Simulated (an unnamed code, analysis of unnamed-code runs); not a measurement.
## V_O (site 2) in Li3VO4 (Pmn2_1), charge +1

Wanted: the geometry of V_O (site 2) at charge +1 in Li3VO4 (Pmn2_1), and the states that it brings. We take a cell of 64 host atoms with 1 O taken out.

Calculated with the unnamed code; plane-wave PAW DFT, r2SCAN; relaxation and single points of a defect supercell at fixed charge in a uniform background.

## (1) Starting point

The cell holds 63 atoms: 24 Li, 8 V and 31 O. Cell: a = 9.645 Å, b = 9.645 Å, c = 9.645 Å, α = 98.7°, β = 111.7°, γ = 118.6°. It derives from Li3VO4 (space group Pmn2_1). Nearest the centre at fractional (0.370, 0.555, 0.316): V30 at 1.71 Å, Li10 at 1.96 Å, Li5 at 1.96 Å, Li20 at 1.98 Å, O62 at 2.78 Å, O45 at 2.82 Å, O50 at 2.82 Å, Li17 at 2.96 Å. The cell carries charge +1.

Screening for the image-charge correction: ε∞ = (3.25, 3.13, 3.33), ε0 = (6.65, 6.29, 7.70), from a response run on this crystal (DFPT, PBEsol) at that run's own cell.

The cell's shortest repeat is 9.6 Å.

The total moment is held at 1 μB.

## (2) Relaxing the atoms, r2SCAN

Random displacements of about 0.08 Å break the site symmetry at the start, so that the relaxation can reach a distorted minimum if there is one. Forces are taken at the zone centre alone. The cell holds 1 electron fewer than the neutral one, with a uniform background that keeps it neutral on the whole. The electron count is odd, so at least one spin is unpaired; this run locks the moment at 1 μB.

File qp1_M1.relax_smeared/input.yaml:

```yaml
crystal:
  lattice:
    - [-6.2844869, 5.41217484, 4.92432157]
    - [6.2844869, -5.41217484, 4.92432157]
    - [6.2844869, 5.41217484, -4.92432157]
  atoms:
    - { symbol: Li, position: [0.33880378, 0.1286478, 0.4576723] }
    - { symbol: Li, position: [0.33880378, 0.6286478, 0.9576723] }
    - { symbol: Li, position: [0.83880378, 0.1286478, 0.9576723] }
    - { symbol: Li, position: [0.83880378, 0.6286478, 0.4576723] }
    - { symbol: Li, position: [0.42097551, 0.38113148, 0.2923277] }
    - { symbol: Li, position: [0.42097551, 0.88113148, 0.7923277] }
    - { symbol: Li, position: [0.92097551, 0.38113148, 0.7923277] }
    - { symbol: Li, position: [0.92097551, 0.88113148, 0.2923277] }
    - { symbol: Li, position: [0.42097551, 0.1286478, 0.03984402] }
    - { symbol: Li, position: [0.42097551, 0.6286478, 0.53984402] }
    - { symbol: Li, position: [0.92097551, 0.1286478, 0.53984402] }
    - { symbol: Li, position: [0.92097551, 0.6286478, 0.03984402] }
    - { symbol: Li, position: [0.33880378, 0.38113148, 0.71015598] }
    - { symbol: Li, position: [0.33880378, 0.88113148, 0.21015598] }
    - { symbol: Li, position: [0.83880378, 0.38113148, 0.21015598] }
    - { symbol: Li, position: [0.83880378, 0.88113148, 0.71015598] }
    - { symbol: Li, position: [0.08879909, 0.25507527, 0.33372382] }
    - { symbol: Li, position: [0.08879909, 0.75507527, 0.83372382] }
    - { symbol: Li, position: [0.58879909, 0.25507527, 0.83372382] }
    - { symbol: Li, position: [0.58879909, 0.75507527, 0.33372382] }
    - { symbol: Li, position: [0.17135144, 0.25507527, 0.91627618] }
    - { symbol: Li, position: [0.17135144, 0.75507527, 0.41627618] }
    - { symbol: Li, position: [0.67135144, 0.25507527, 0.41627618] }
    - { symbol: Li, position: [0.67135144, 0.75507527, 0.91627618] }
    - { symbol: V, position: [0.08542571, 0.00055378, 0.08487193] }
    - { symbol: V, position: [0.08542571, 0.50055378, 0.58487193] }
    - { symbol: V, position: [0.58542571, 0.00055378, 0.58487193] }
    - { symbol: V, position: [0.58542571, 0.50055378, 0.08487193] }
    - { symbol: V, position: [0.16568185, 0.00055378, 0.66512807] }
    - { symbol: V, position: [0.16568185, 0.50055378, 0.16512807] }
    - { symbol: V, position: [0.66568185, 0.00055378, 0.16512807] }
    - { symbol: V, position: [0.66568185, 0.50055378, 0.66512807] }
    - { symbol: O, position: [0.215324, 0.16780963, 0.27225505] }
    - { symbol: O, position: [0.215324, 0.66780963, 0.77225505] }
    - { symbol: O, position: [0.715324, 0.16780963, 0.77225505] }
    - { symbol: O, position: [0.715324, 0.66780963, 0.27225505] }
    - { symbol: O, position: [0.41329256, 0.32699983, 0.08629273] }
    - { symbol: O, position: [0.41329256, 0.82699983, 0.58629273] }
    - { symbol: O, position: [0.91329256, 0.32699983, 0.58629273] }
    - { symbol: O, position: [0.91329256, 0.82699983, 0.08629273] }
    - { symbol: O, position: [0.215324, 0.44306896, 0.54751438] }
    - { symbol: O, position: [0.215324, 0.94306896, 0.04751438] }
    - { symbol: O, position: [0.715324, 0.44306896, 0.04751438] }
    - { symbol: O, position: [0.715324, 0.94306896, 0.54751438] }
    - { symbol: O, position: [0.14555458, 0.44306896, 0.97774495] }
    - { symbol: O, position: [0.14555458, 0.94306896, 0.47774495] }
    - { symbol: O, position: [0.64555458, 0.44306896, 0.47774495] }
    - { symbol: O, position: [0.64555458, 0.94306896, 0.97774495] }
    - { symbol: O, position: [0.14555458, 0.16780963, 0.70248562] }
    - { symbol: O, position: [0.14555458, 0.66780963, 0.20248562] }
    - { symbol: O, position: [0.64555458, 0.16780963, 0.20248562] }
    - { symbol: O, position: [0.64555458, 0.66780963, 0.70248562] }
    - { symbol: O, position: [0.37026709, 0.05461125, 0.81565584] }
    - { symbol: O, position: [0.37026709, 0.55461125, 0.31565584] }
    - { symbol: O, position: [0.87026709, 0.05461125, 0.31565584] }
    - { symbol: O, position: [0.87026709, 0.55461125, 0.81565584] }
    - { symbol: O, position: [0.4889554, 0.05461125, 0.43434416] }
    - { symbol: O, position: [0.4889554, 0.55461125, 0.93434416] }
    - { symbol: O, position: [0.9889554, 0.05461125, 0.93434416] }
    - { symbol: O, position: [0.9889554, 0.55461125, 0.43434416] }
    - { symbol: O, position: [0.4907071, 0.32699983, 0.66370727] }
    - { symbol: O, position: [0.4907071, 0.82699983, 0.16370727] }
    - { symbol: O, position: [0.9907071, 0.32699983, 0.16370727] }
    - { symbol: O, position: [0.9907071, 0.82699983, 0.66370727] }
  supercell: [1, 1, 1]
  defects: [{ vacancy: 53 }]
total_charge: 1
basis:
  ecutwfc: 500
  xc_grid: 2
hamiltonian:
  xc: r2scan
kpoints:
  mp_grid: { grid: [1, 1, 1] }
magnetization:
  spin_polarized: true
  initial_magnetization: 1
  spin_locking: { lock_magnetization: hard }
scf:
  occupations: { method: fermi_dirac, width: 0.01 }
  max_iter: 100
output:
  forces: true
  charged_corrections: { epsilon: [3.25, 3.13, 3.33], static_epsilon: [6.65, 6.29, 7.7] }
relax:
  f_tol: 0.01
  max_steps: 80
  random_displacement: { amplitude: 0.08, seed: 7 }
checkpoint:
  write: "../qp1_M1.relax_smeared.run"
  compress: false
  write_wavefunctions: true
  write_every: 100000
```

Run with:

```sh
$ dft run input.yaml --threads 4 --pin off --max-ram 7536MiB --backend cpu --events-out ev --progress --plain --runs-dir out
```

Numbers of over 12 decimals in the logs are rounded to 6 here.

Output:

```text
[... repeated set-up lines and file paths are left out, and long positions are rounded to six places ...]
Warning: This run holds its total moment fixed (magnetization.spin_locking.lock_magnetization: hard) and mixes its density by anderson or broyden (scf.mixing.algorithm, typed or taken by auto). [...]
Engine: dft, x86_64-unknown-linux-gnu
Pseudopotentials: kind: paw
Pseudopotential: Li, paw, valence charge 3, recommended cutoff 500 eV (meta_gga), Li.paw
Pseudopotential: V, paw, valence charge 13, recommended cutoff 500 eV (meta_gga), V.paw
Pseudopotential: O, paw, valence charge 6, recommended cutoff 500 eV (meta_gga), O.paw
Functional definition: r2SCAN
  parameter k0 = 0.174
  parameter k1 = 0.065
  parameter a1 = 4.9479
  exchange = r2scan_x(k0 = k0, k1 = k1, a1 = a1)
  correlation = r2scan_c
Crystal: 63 atoms, lattice volume = 669.959 Å³
Basis set: ecut = 500 eV, 16981 PW (Γ), exchange–correlation on 144×144×144 points (8 copies of the dense FFT grid, shifted against one another)
Bands: 244, of which v1, the nominal top of the filled ones, is band 181 counted from 1 (180 counted from 0)
Symmetry: 1 space group operations
k-points: 1
Non-local potential: Li, projectors of the file, l = 0: 3, l = 1: 2, l = 2: 1
Non-local potential: V, projectors of the file, l = 0: 3, l = 1: 2, l = 2: 3, l = 3: 1
Non-local potential: O, projectors of the file, l = 0: 2, l = 1: 2, l = 2: 1
PAW form: soft (Blöchl's): semilocal exchange-correlation on the pseudo side does not see the compensation charge
PAW frozen core: V, regenerated for the run's functional (the file was generated under x = pbe(κ = 0.804, μ = 0.219515), c = pbe(β = 0.066725))
PAW frozen core: O, regenerated for the run's functional (the file was generated under x = pbe(κ = 0.804, μ = 0.219515), c = pbe(β = 0.066725))
PAW one-centre angular grid: Li, 302 points (default); XC on 327 of its mesh's 2665 points in the sphere
PAW one-centre angular grid: V, 590 points (default); XC on 160 Gauss nodes
PAW one-centre angular grid: O, 302 points (default); XC on 160 Gauss nodes
Initial density: superposition of atomic densities (chi_scale 0.1, normalization cell, long waves kept (reshape's long-wave potential 0.27 eV rms))
Starting moments: Σ|m| = 1 μB on 63 of 63 sites
Initial wavefunctions: pseudopotential atomic-orbital guess
Functional: x = r2scan, c = r2scan; τ floored in thin density (d = 2e-4 eV/Å³)
SCF iter   1: F=—  HF=-45864.847030 eV  |F-HF|=—  |Δ(HF+E_count)|=         —  Δρ=3.45e-2 (↑3.45e-2 ↓3.34e-2)  dr2=3.35e1  dr2_τ=8.20e-1  dr2_m=1.11e-1  M=1.000 μB ∫|m|=1.028 μB  β_m=1.00  ethr=3.10e-3  ⟨swp⟩=5.0  Hψ=1582  notcnv=0  defer=34
preconditioner: auto → Resta (q_TF=auto, 2.461 Å⁻¹)  ε∞=4.5  [insulator: Δε(μ)=0.253 eV  Ē_g=12.149 eV  σ=0.010 eV  W_gap=1.00  n_scr=170 (ndim 8)  ℏωp=22.6 eV  f_vac=0.000  D(μ)=0.00/eV (n_scr^D=0)  ε∞_Penn≈4.5]
spin=Collinear: Resta preconditioning applied to the charge; magnetization (m = ρ↑ − ρ↓) channel mixes plain (no charge-response kernel on spin).
SCF iter   2: F=—  HF=-45909.615018 eV  |F-HF|=—  |Δ(HF+E_count)|=    4.48e1  Δρ=2.13e-2 (↑2.13e-2 ↓2.12e-2)  dr2=1.34e1  dr2_τ=9.15e-2  dr2_m=1.28e-2  M=1.000 μB ∫|m|=1.093 μB  β_m=1.00  ethr=3.10e-3  ⟨swp⟩=2.0  Hψ=901  notcnv=0  defer=115  κ⁻¹=1.0e0(r=1)
SCF iter   3: F=—  HF=-45949.273983 eV  |F-HF|=—  |Δ(HF+E_count)|=    3.97e1  Δρ=1.28e-2 (↑1.28e-2 ↓1.28e-2)  dr2=4.95e0  dr2_τ=7.72e-2  dr2_m=1.63e-3  M=1.000 μB ∫|m|=1.084 μB  β_m=1.00  ethr=3.10e-3  ⟨swp⟩=3.0  Hψ=856  notcnv=0  defer=115  κ⁻¹=5.4e-2(r=2)
SCF iter   4: F=—  HF=-45964.197727 eV  |F-HF|=—  |Δ(HF+E_count)|=    1.49e1  Δρ=6.89e-3 (↑6.81e-3 ↓6.89e-3)  dr2=1.35e0  dr2_τ=1.01e-2  dr2_m=4.83e-3  M=1.000 μB ∫|m|=1.067 μB  β_m=1.00  ethr=1.37e-3  ⟨swp⟩=2.5  Hψ=774  notcnv=0  defer=112  κ⁻¹=1.6e-2(r=3)
SCF iter   5: F=—  HF=-45964.657741 eV  |F-HF|=—  |Δ(HF+E_count)|=   4.60e-1  Δρ=4.04e-3 (↑4.02e-3 ↓4.04e-3)  dr2=3.60e-1  dr2_τ=4.92e-3  dr2_m=4.94e-4  M=1.000 μB ∫|m|=1.108 μB  β_m=1.00  ethr=3.73e-4  ⟨swp⟩=3.0  Hψ=812  notcnv=0  defer=110  κ⁻¹=4.4e-3(r=4)
SCF iter   6: F=—  HF=-45964.725031 eV  |F-HF|=—  |Δ(HF+E_count)|=   6.73e-2  Δρ=1.45e-3 (↑1.45e-3 ↓1.39e-3)  dr2=4.80e-2  dr2_τ=6.17e-4  dr2_m=4.64e-4  M=1.000 μB ∫|m|=1.179 μB  β_m=1.00  ethr=9.99e-5  ⟨swp⟩=2.5  Hψ=544  notcnv=0  defer=110  κ⁻¹=1.1e-3(r=5)
SCF iter   7: F=—  HF=-45964.825535 eV  |F-HF|=—  |Δ(HF+E_count)|=         —  Δρ=7.04e-4 (↑7.04e-4 ↓6.72e-4)  dr2=9.01e-3  dr2_τ=1.59e-4  dr2_m=1.81e-4  M=1.000 μB ∫|m|=1.228 μB  β_m=1.00  ethr=1.33e-5  ⟨swp⟩=3.5  Hψ=868  notcnv=0  defer=110
Mixer restart at iter 7: flushing history
SCF iter   8: F=—  HF=-45964.837962 eV  |F-HF|=—  |Δ(HF+E_count)|=   1.24e-2  Δρ=5.49e-4 (↑5.49e-4 ↓5.28e-4)  dr2=6.69e-3  dr2_τ=8.13e-5  dr2_m=2.07e-5  M=1.000 μB ∫|m|=1.235 μB  β_m=1.00  ethr=2.49e-6  ⟨swp⟩=2.0  Hψ=505  notcnv=0  defer=110  κ⁻¹=1.0e0(r=1)
SCF iter   9: F=—  HF=-45964.852782 eV  |F-HF|=—  |Δ(HF+E_count)|=   1.48e-2  Δρ=2.77e-4 (↑2.42e-4 ↓2.77e-4)  dr2=2.17e-3  dr2_τ=1.35e-5  dr2_m=2.46e-5  M=1.000 μB ∫|m|=1.241 μB  β_m=1.00  ethr=1.85e-6  ⟨swp⟩=2.0  Hψ=696  notcnv=0  defer=110  κ⁻¹=5.8e-2(r=2)
SCF iter  10: F=—  HF=-45964.853024 eV  |F-HF|=—  |Δ(HF+E_count)|=   2.42e-4  Δρ=1.17e-4 (↑1.17e-4 ↓1.17e-4)  dr2=2.11e-4  dr2_τ=6.73e-6  dr2_m=1.23e-6  M=1.000 μB ∫|m|=1.235 μB  β_m=1.00  ethr=6.02e-7  ⟨swp⟩=2.0  Hψ=866  notcnv=0  defer=110  κ⁻¹=2.5e-3(r=3)
SCF iter  11: F=—  HF=-45964.853443 eV  |F-HF|=—  |Δ(HF+E_count)|=   4.19e-4  Δρ=6.17e-5 (↑6.17e-5 ↓5.86e-5)  dr2=7.49e-5  dr2_τ=1.35e-6  dr2_m=6.24e-7  M=1.000 μB ∫|m|=1.236 μB  β_m=1.00  ethr=5.83e-8  ⟨swp⟩=2.0  Hψ=866  notcnv=0  defer=110  κ⁻¹=1.7e-3(r=4)
SCF iter  12: F=—  HF=-45964.853602 eV  |F-HF|=—  |Δ(HF+E_count)|=   1.59e-4  Δρ=2.40e-5 (↑2.40e-5 ↓2.31e-5)  dr2=1.82e-5  dr2_τ=1.61e-7  dr2_m=2.65e-8  M=1.000 μB ∫|m|=1.236 μB  β_m=1.00  ethr=2.07e-8  ⟨swp⟩=2.0  Hψ=866  notcnv=0  defer=110  κ⁻¹=4.6e-4(r=5)
SCF iter  13: F=—  HF=-45964.853619 eV  |F-HF|=—  |Δ(HF+E_count)|=   1.73e-5  Δρ=1.53e-5 (↑1.53e-5 ↓1.53e-5)  dr2=7.81e-6  dr2_τ=6.66e-8  dr2_m=4.31e-8  M=1.000 μB ∫|m|=1.236 μB  β_m=1.00  ethr=5.05e-9  ⟨swp⟩=2.0  Hψ=739  notcnv=0  defer=110  κ⁻¹=1.7e-4(r=6)
SCF iter  14: F=—  HF=-45964.853622 eV  |F-HF|=—  |Δ(HF+E_count)|=   2.91e-6  Δρ=5.65e-6 (↑5.65e-6 ↓4.76e-6)  dr2=5.31e-7  dr2_τ=1.15e-8  dr2_m=3.85e-8  M=1.000 μB ∫|m|=1.236 μB  β_m=1.00  ethr=2.16e-9  ⟨swp⟩=2.0  Hψ=834  notcnv=0  defer=110  κ⁻¹=3.4e-5(r=7)
[...]
SCF iter   3: F=—  HF=-45968.919454 eV  |F-HF|=—  |Δ(HF+E_count)|=   2.14e-5  Δρ=4.38e-5 (↑4.38e-5 ↓4.38e-5)  dr2=3.41e-5  dr2_τ=7.80e-7  dr2_m=3.45e-8  M=1.000 μB ∫|m|=1.249 μB  β_m=1.00  ethr=2.88e-8  ⟨swp⟩=1.0  Hψ=488  notcnv=0  defer=117  κ⁻¹=4.6e-2(r=2)
SCF iter   4: F=—  HF=-45968.919464 eV  |F-HF|=—  |Δ(HF+E_count)|=   9.98e-6  Δρ=1.32e-5 (↑1.32e-5 ↓1.31e-5)  dr2=4.29e-6  dr2_τ=4.11e-8  dr2_m=1.39e-8  M=1.000 μB ∫|m|=1.249 μB  β_m=1.00  ethr=9.45e-9  ⟨swp⟩=2.0  Hψ=830  notcnv=0  defer=117  κ⁻¹=1.5e-3(r=3)
SCF iter   5: F=—  HF=-45968.919465 eV  |F-HF|=—  |Δ(HF+E_count)|=   1.15e-6  Δρ=5.26e-6 (↑5.10e-6 ↓5.26e-6)  dr2=7.65e-7  dr2_τ=1.04e-8  dr2_m=6.00e-9  M=1.000 μB ∫|m|=1.249 μB  β_m=1.00  ethr=1.19e-9  ⟨swp⟩=2.0  Hψ=808  notcnv=0  defer=117  κ⁻¹=3.6e-4(r=4)
SCF iter   6: F=—  HF=-45968.919465 eV  |F-HF|=—  |Δ(HF+E_count)|=   2.96e-7  Δρ=3.47e-6 (↑3.41e-6 ↓3.47e-6)  dr2=2.73e-7  dr2_τ=6.00e-9  dr2_m=3.75e-10  M=1.000 μB ∫|m|=1.249 μB  β_m=1.00  ethr=2.12e-10  ⟨swp⟩=2.0  Hψ=809  notcnv=0  defer=117  κ⁻¹=8.4e-5(r=5)
SCF iter   7: F=—  HF=-45968.919465 eV  |F-HF|=—  |Δ(HF+E_count)|=   1.67e-7  Δρ=1.26e-6 (↑1.15e-6 ↓1.26e-6)  dr2=3.71e-8  dr2_τ=5.23e-10  dr2_m=4.79e-10  M=1.000 μB ∫|m|=1.249 μB  β_m=1.00  ethr=7.55e-11  ⟨swp⟩=2.0  Hψ=838  notcnv=0  defer=117  κ⁻¹=1.5e-5(r=6)
SCF iter   8: F=-45968.919465 eV  HF=-45968.919465 eV  |F-HF|=1.52e-8  |Δ(HF+E_count)|=   1.37e-8  Δρ=1.09e-6 (↑1.09e-6 ↓1.09e-6)  dr2=2.90e-8  dr2_τ=4.16e-10  dr2_m=7.64e-11  M=1.000 μB ∫|m|=1.249 μB  ethr=1.03e-11  ⟨swp⟩=1.0  Hψ=1313  notcnv=0
SCF 7 converged in 8 iterations: F = -45968.919465 eV  dr2 = 2.90e-8
relax step   7: F+E_penalty+E_count = -45968.91946534 eV  Δ(F+E_penalty+E_count) = -1.032e-4 eV  max|allowed force component| = 3.261e-3 eV/Å  Δτ_max = 0.0081 Å  (8 SCF iters, accepted)
NSCF: frozen V_eff on 1 k-points
the band table was solved once a step of the walk had ended and its energy, with any forces and stress, was formed, with the checks that follow a solve (1839 applications of the Hamiltonian). They found nothing against the state; [...]
iter 1 solved again at ethr=2.78e-12 eV; its pass at ethr=3.10e-3 eV (dr2=1.00e-8 eV) is discarded
SCF iter   1: F=—  HF=-45968.919465 eV  |F-HF|=—  |Δ(HF+E_count)|=         —  Δρ=7.65e-7 (↑7.59e-7 ↓7.65e-7)  dr2=1.10e-8  dr2_τ=1.78e-10  dr2_m=7.04e-11  M=1.000 μB ∫|m|=1.249 μB  β_m=1.00  ethr=2.78e-12  ⟨swp⟩=2.0  Hψ=1706  notcnv=0
SCF iter   2: F=-45968.919465 eV  HF=-45968.919465 eV  |F-HF|=8.81e-9  |Δ(HF+E_count)|=   4.61e-9  Δρ=8.09e-7 (↑8.05e-7 ↓8.09e-7)  dr2=1.72e-8  dr2_τ=2.46e-10  dr2_m=1.07e-11  M=1.000 μB ∫|m|=1.249 μB  ethr=2.78e-12  ⟨swp⟩=1.0  Hψ=1216  notcnv=0
SCF 8 converged in 2 iterations: F = -45968.919465 eV  dr2 = 1.72e-8
NSCF: frozen V_eff on 1 k-points
the band table was solved once a step of the walk had ended and its energy, with any forces and stress, was formed, with the checks that follow a solve (1483 applications of the Hamiltonian). They found nothing against the state; [...]
SCF converged after 2 iterations
Stability not checked: this state was not tested for a lower state beside it, because the mixer in use, unlike msr1, does not test its closes by its own steps (another_mixer; see scf.mixing.algorithm and scf.lower_state_search)
Magnetization: 1.0000 μB (181.0000 up, 180.0000 down)
Absolute magnetization: 1.2502 μB (∫|ρ↑−ρ↓|, with the PAW one-centre terms)
Spin contamination: 0.0081 ħ² per cell (⟨S²⟩ above its minimum at these occupations)
Per-site moments (μB) at R_I (Å): [(3.3571072590470196e-5, 0.800640), (-8.978820800298685e-5, 0.799169), (-0.000135368, 0.801715), [... 60 left out ...]
Free energy (F): -45968.919465 eV
Harris-Foulkes:  -45968.919465 eV  (|F-HF|=8.81e-9)
Internal energy: -45968.919465 eV  (E = F + TS)
E sigma→0 (E₀):  -45968.919465 eV
Fermi energy:    5.262769 (↑ 5.388108, ↓ 4.491230) eV
--- Per-component energies (eV) ---
  E_band       = -5326.152903
  E_kinetic    = 8706.307453
  E_local      = -29344.816459  (includes V_loc(G=0)·N_el)
  E_nonlocal   = 262.976886
  E_hartree    = 11485.234888
  E_xc         = -3552.616039
  E_vxc        = -5142.498143  (∫ρ·V_xc dr)
  E_paw        = -14428.455021  (= ΣΔE_a)
  E_vpaw       = -3122.612133  (= ΣTr[D̂ρ^β])
  E_aug_tail   = 0.031718  (compensation charges beyond the density's cutoff)
  E_vtau       = 343.991523  (kinetic-family band-sum trace: ∫τ·v_τ [+ j·A + Jᵃ·Aᵃ] dr)
  E_ewald      = -19094.466476
  E_core_change = -3.116416  (= ΣΔE_core)
  E_smearing   = -0.000000  (= −TS)
  E_closure    = -0.000000  (closes the sum)
  E_deformation_potential = 14.882484  (in the stress; not in F)
  Σ components = -45968.919465   (vs F -45968.919465, Δ=0.00e0)
--- Forces (eV/Å), atoms counted from 1 ---
  atom   1  Li    -0.00036298    -0.00032438     0.00003908
  atom   2  Li    -0.00007206     0.00002325    -0.00004161
  [... 2 atoms left out ...]
  atom   5  Li     0.00049986    -0.00147490    -0.00030909
  [... 4 atoms left out ...]
  atom  10  Li    -0.00046690    -0.00160010    -0.00039974
  [... 6 atoms left out ...]
  atom  17  Li    -0.00020868    -0.00155125     0.00049925
  [... 2 atoms left out ...]
  atom  20  Li     0.00001608     0.00242123    -0.00037848
  [... 9 atoms left out ...]
  atom  30  V     -0.00116973     0.00120838    -0.00233717
  [... 7 atoms left out ...]
  atom  38  O      0.00028488    -0.00003031     0.00096274
  [... 6 atoms left out ...]
  atom  45  O     -0.00003747    -0.00040282     0.00021961
  [... 4 atoms left out ...]
  atom  50  O      0.00076973    -0.00081053     0.00050249
  [... 10 atoms left out ...]
  atom  61  O     -0.00003602    -0.00164513    -0.00112662
  atom  62  O      0.00021868     0.00023316     0.00044566
  [... 1 atom left out ...]
  max |Σ_I F_I| component: 1.01e-3 eV/Å
--- Charged-cell corrections in eV (Makov–Payne, q = +1.000 e, ε = [6.650, 6.290, 7.700]) ---
  F (periodic)     = -45968.919465  (uncorrected; the corrections below are reported, never added to it)
  E_corr1          = +0.345743  (monopole, q²α_M/2ε̄L, of the cell on which ε is isotropic)
  F Makov-Payne    = -45968.573722  (F + E_corr1; no measured alignment; for a localised charge, not one spread in a band: unchecked)
  no potential alignment in this run, which stands beside a crystal: run the host's input off dft write-host-input, and read the two finished runs by dft place-levels (neither reads a slab, a wire or a sheet, whose cell leaves a vacuum)
--- Band table (eV) ---
  k-point 0 ↑: bands = ["-63.1825", "-62.9827", "-62.9287", "-62.9286", [... 236 left out ...] "13.8383", "14.0772", "14.1797", "14.2838"]
  k-point 0 ↓: bands = ["-62.9795", "-62.9282", "-62.9281", "-62.9147", [... 236 left out ...] "13.8332", "14.1002", "14.2841", "14.3067"]
--- Relaxed structure (7 steps of the walk, 7 accepted, 0 SCFs on fresh bases) ---
  F+E_penalty+E_count = -45968.91946534 eV   max|allowed force component| = 3.261e-3 eV/Å
  atoms:
    - { symbol: Li, position: [0.336974, 0.127841, 0.458998] }
    - { symbol: Li, position: [0.337391, 0.629232, 0.953280] }
    [... 2 atoms left out ...]
    - { symbol: Li, position: [0.427005, 0.349450, 0.288219] }
    [... 4 atoms left out ...]
    - { symbol: Li, position: [0.427026, 0.639887, 0.578623] }
    [... 6 atoms left out ...]
    - { symbol: Li, position: [0.080755, 0.245857, 0.335992] }
    [... 2 atoms left out ...]
    - { symbol: Li, position: [0.650403, 0.813244, 0.338230] }
    [... 9 atoms left out ...]
    - { symbol: V, position: [0.140441, 0.495216, 0.146314] }
    [... 7 atoms left out ...]
    - { symbol: O, position: [0.410562, 0.825150, 0.583685] }
    [... 6 atoms left out ...]
    - { symbol: O, position: [0.144073, 0.442250, 0.972566] }
    [... 4 atoms left out ...]
    - { symbol: O, position: [0.144075, 0.672594, 0.202905] }
    [... 10 atoms left out ...]
    - { symbol: O, position: [0.483554, 0.824905, 0.159730] }
    - { symbol: O, position: [0.989060, 0.324789, 0.165358] }
    [... 1 atom left out ...]
```

Wall time 2 min (4 threads of Intel Xeon Platinum 8488C (Sapphire Rapids), shared host); peak memory 1.9 GiB.

(Part 1 of 2 ends here.)

[Logs are printed without paths, hosts, clocks, repeated set-up lines and the standing remarks that a program may print on its own settings, such as how far it seeks lower states.]

[Hosts, paths, dates, database ids (printed as entryN), source tags and the programs' standing remarks are cut or masked in the printed files.]

[A defect's name tells the site on which it was built; relaxed atoms can leave that site.]

[For some hosts the program warned that the k-mesh of the response run may be too coarse for force constants and the static dielectric constant; such warnings are not shown here.]
